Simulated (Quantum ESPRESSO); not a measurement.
# MnAu4: magnetism against biaxial strain, part 2 of 2

How does biaxial strain change the magnetic state of MnAu4?

Quantum ESPRESSO 7.5; PBE; plane waves with GBRV 1.5 PBE potentials, no spin-orbit coupling.

So far, absolute magnetization (μB): step 2 (biaxial 0.96, ferro +) 4.37.

### Step 4. Biaxial 0.96, no spin polarisation

The input, pw.in:

```
&CONTROL
  calculation = 'scf'
  prefix = 'pwscf'
  outdir = './tmp'
  pseudo_dir = './pseudo'
  disk_io = 'nowf'
  tprnfor = .true.
  tstress = .true.
/
&SYSTEM
  ibrav = 0
  nat = 5
  ntyp = 2
  ecutwfc = 40
  ecutrho = 280
  nbnd = 39
  occupations = 'smearing'
  smearing = 'fd'
  degauss = 0.00367493
/
&ELECTRONS
  conv_thr = 1d-08
  electron_maxstep = 150
  mixing_beta = 0.3
/
ATOMIC_SPECIES
Mn     54.9380 mn_pbe_v1.5.uspp.F.UPF
Au    196.9666 au_pbe_v1.uspp.F.UPF
CELL_PARAMETERS bohr
  -5.9236594422    5.9236594422    3.7814528643
   5.9236594422   -5.9236594422    3.7814528643
   5.9236594422    5.9236594422   -3.7814528643
ATOMIC_POSITIONS crystal
Mn      0.0000000000    0.0000000000    0.0000000000
Au      0.6015449600    0.7953882600    0.3969332300
Au      0.7953882600    0.3984550400    0.1938433000
Au      0.2046117400    0.6015449600    0.8061567000
Au      0.3984550400    0.2046117400    0.6030667700
K_POINTS automatic
8 8 8 0 0 0
```

Started as:

```console
$ OMP_NUM_THREADS=1 mpirun -n 4 pw.x -nk 4 -in pw.in > pw.out
```

Log:

```text
     [... lines left out ...]
Program PWSCF v.7.5 starts
     [... lines left out ...]
     number of atoms/cell      =            5
     [... lines left out ...]
     number of electrons       =        59.00
     number of Kohn-Sham states=           39
     kinetic-energy cutoff     =      40.0000  Ry
     charge density cutoff     =     280.0000  Ry
     scf convergence threshold =      1.0E-08
     [... lines left out ...]
      8 Sym. Ops., with inversion, found
     [... lines left out ...]
     number of k points=    78  Fermi-Dirac smearing, width (Ry)=  0.0037
     [... lines left out ...]
     iteration # 15     ecut=    40.00 Ry     beta= 0.30
     [... lines left out ...]
     the Fermi energy is    16.6214 ev
!    total energy              =    -671.02539409 Ry
     estimated scf accuracy    <          1.4E-09 Ry
     smearing contrib. (-TS)   =      -0.00662833 Ry
     [... lines left out ...]
     convergence has been achieved in  15 iterations
     [... lines left out ...]
     Total force =     0.017899     Total SCF correction =     0.000031
     [... lines left out ...]
          total   stress  (Ry/bohr**3)                   (kbar)     P=       96.60
     [... lines left out ...]
```

The job ended after 45 s (4 MPI ranks of Intel Xeon 6975P-C (Granite Rapids), shared host; peak memory 0.54 GiB; 3 min of CPU time).

Numbers from this step:

```
smearing term TS : 0.09018 eV
pressure         : 9.661 GPa
final state      : non-magnetic (no spin polarisation)
```

### Step 5. Biaxial 1.04, ferro +

Edit pw.in of step 4 so:

```diff
@@ -15,3 +15,3 @@
   ecutrho = 280
-  nbnd = 39
+  nbnd = 41
   occupations = 'smearing'
@@ -19,2 +19,5 @@
   degauss = 0.00367493
+  nspin = 2
+  starting_magnetization(1) = 0.2333
+  starting_magnetization(2) = 0
 /
@@ -29,5 +32,5 @@
 CELL_PARAMETERS bohr
-  -5.9236594422    5.9236594422    3.7814528643
-   5.9236594422   -5.9236594422    3.7814528643
-   5.9236594422    5.9236594422   -3.7814528643
+  -6.4172977291    6.4172977291    3.7814528643
+   6.4172977291   -6.4172977291    3.7814528643
+   6.4172977291    6.4172977291   -3.7814528643
 ATOMIC_POSITIONS crystal
```

Log:

```text
     [... lines left out ...]
Program PWSCF v.7.5 starts
     [... lines left out ...]
     number of atoms/cell      =            5
     [... lines left out ...]
     number of electrons       =        59.00
     number of Kohn-Sham states=           41
     kinetic-energy cutoff     =      40.0000  Ry
     charge density cutoff     =     280.0000  Ry
     scf convergence threshold =      1.0E-08
     [... lines left out ...]
      8 Sym. Ops., with inversion, found
     [... lines left out ...]
     number of k points=    78  Fermi-Dirac smearing, width (Ry)=  0.0037
     [... lines left out ...]
     iteration # 15     ecut=    40.00 Ry     beta= 0.30
     [... lines left out ...]
     Magnetic moment per site  (integrated on atomic sphere of radius R)
     atom   1 (R=0.231)  charge= 13.6576  magn=  4.1658
     atom   2 (R=0.230)  charge=  9.3646  magn=  0.0181
     atom   3 (R=0.230)  charge=  9.3646  magn=  0.0181
     atom   4 (R=0.230)  charge=  9.3646  magn=  0.0181
     atom   5 (R=0.230)  charge=  9.3646  magn=  0.0181
     [... lines left out ...]
     the Fermi energy is    13.4332 ev
!    total energy              =    -671.18326677 Ry
     estimated scf accuracy    <          8.7E-10 Ry
     smearing contrib. (-TS)   =      -0.00101333 Ry
     [... lines left out ...]
     total magnetization       =     4.27 Bohr mag/cell
     absolute magnetization    =     4.63 Bohr mag/cell
     convergence has been achieved in  15 iterations
     [... lines left out ...]
     Total force =     0.006679     Total SCF correction =     0.000076
     [... lines left out ...]
          total   stress  (Ry/bohr**3)                   (kbar)     P=      -72.40
     [... lines left out ...]
```

The job ended after 80 s (4 MPI ranks; peak memory 0.89 GiB; 5.3 min of CPU time).

This step gave:

```yaml
smearing_term_ts: 0.01379 eV
pressure: -7.240 GPa
magnetization: 4.268 μB
absolute_magnetization: 4.632 μB
final_state: ferromagnetic
largest_moment: 4.166 μB
```

### Step 6. All points

The runs not shown differ from these in the moved quantity alone.

States, by row:

```
biaxial        ferro +  antiferro q=(0,0,1/2) +-  no spin polarisation
   0.96  ferromagnetic         antiferromagnetic          non-magnetic
   0.98  ferromagnetic         antiferromagnetic          non-magnetic
      1  ferromagnetic         antiferromagnetic          non-magnetic
   1.02  ferromagnetic         antiferromagnetic          non-magnetic
   1.04  ferromagnetic         antiferromagnetic          non-magnetic
```

Table of largest site moment by biaxial:

```
biaxial (factor)  ferro + (μB)  antiferro q=(0,0,1/2) +- (μB)
          0.9600          3.87                           3.91
          0.9800          3.95                           4.00
          1.0000          4.04                           4.07
          1.0200          4.10                           4.14
          1.0400          4.17                           4.20
```

Energy less that of the parallel start against biaxial; values in meV a seeded atom:

```
biaxial (factor)  antiferro q=(0,0,1/2) +-  no spin polarisation
          0.9600                       108                  1931
          0.9800                      94.1                  2070
          1.0000                      82.0                  2202
          1.0200                      71.2                  2326
          1.0400                      60.6                  2440
```

The energy over the lowest by biaxial; values in meV an atom:

```
biaxial (factor)  ferro +  antiferro q=(0,0,1/2) +-  no spin polarisation
          0.9600     72.9                      94.5                   459
          0.9800     20.9                      39.7                   435
          1.0000        0                      16.4                   440
          1.0200     4.50                      18.7                   470
          1.0400     29.6                      41.7                   518
```

### Step 7. What came out

```
moment, parallel start       : 3.87 to 4.17 μB
states met from these starts : antiferromagnetic and ferromagnetic
```

What this shows: The moment of the parallel start goes from 3.87 μB at 0.96 to 4.17 μB at 1.04. The net moment of the cell goes from 4.01 to 4.27 μB. The radius of the spheres follows the nearest distance, so part of the change of the site moments is the spheres'. The largest moment of the start antiferro q=(0,0,1/2) +- lies between 3.91 and 4.20 μB. The start antiferro q=(0,0,1/2) +- lies over the parallel one at every finished point, by 60.6 to 108 meV a seeded atom.

[Logs and program files are shortened in this print: banners, set-up blocks, solver, clock and traceback lines can be left out without a mark of their own.]

[Logs are printed without paths, hosts, clocks, repeated set-up lines and the standing remarks that a program may print on its own settings, such as how far it seeks lower states.]

[Hosts, paths, dates, database ids (printed as entryN), source tags and the programs' standing remarks are cut or masked in the printed files.]

[Where a cell is said to come from a database of computed structures, the database is the Materials Project.]
